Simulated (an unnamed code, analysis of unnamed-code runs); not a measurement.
## Vibrations at Mo_i in Na2MoO4 (Fd-3m)

The cell holds 57 atoms: 16 Na, 9 Mo and 32 O. Cell: a = 9.086 Å, b = 9.086 Å, c = 9.086 Å, α = 90.0°, β = 90.0°, γ = 90.0°. It derives from Na2MoO4 (space group Fd-3m). Nearest the centre at fractional (0.397, 0.625, 0.353): Mo57 at 0.53 Å, O36 at 1.62 Å, O49 at 1.75 Å, O54 at 2.09 Å, O26 at 2.09 Å, O42 at 2.18 Å, Mo20 at 2.27 Å, O30 at 2.56 Å. The cell carries charge +2.

| Property | Result |
| --- | --- |
| method | plane-wave PAW DFT, PBEsol; finite-displacement force constants among the atoms nearest to a defect, the others at rest; PAW set soft_1 |
| program | unnamed code |
| settings | cutoff 420 eV, 1×1×1 k-mesh, smearing width 0.01 eV, host energy dense -1442.43 eV/atom, host miss at planned k 0.00271127 eV/atom, planned k 1x1x1 Gamma-centred, sites displaced 7, PAW set soft 1, cell from the host's, relaxed in a run of its own |
| cost | 1 run, 7.4 min in all on 4 threads of Arm Neoverse V1, shared host (the runs of this entry) |
| notes | The cell carries charge +2 in a uniform background. The run is spin-polarised, with a total moment of 2.00 μB a cell (absolute 2.19). One k-point samples the zone, so gaps and level spacings can miss the band edges. Limits: harmonic modes at zero temperature, the far atoms held, one cell of 57 atoms sampled at the zone centre, and PBEsol’s own bond lengths, which move frequencies by a few per cent. |
| atoms displaced | 7 |
| highest modes | 936, 696, 683, 662 cm⁻¹ |
| highest mode lies on | O54, share 0.86 |

The highest mode among the displaced atoms lies at 936 cm⁻¹, with a share of 0.86 on O54. More than 3 % above the host's highest zone-centre mode (900 cm⁻¹, from a linear-response run of the host's unit cell, which may be at another functional or a lower cutoff, so it is good to some per cent) lie 936 cm⁻¹ (O54). A mode above the host's spectrum can't spread into the crystal, and holding atoms can only lower the highest mode, so that one is local unless the host has higher modes off the zone centre.

[Hosts, paths, dates, database ids (printed as entryN), source tags and the programs' standing remarks are cut or masked in the printed files.]
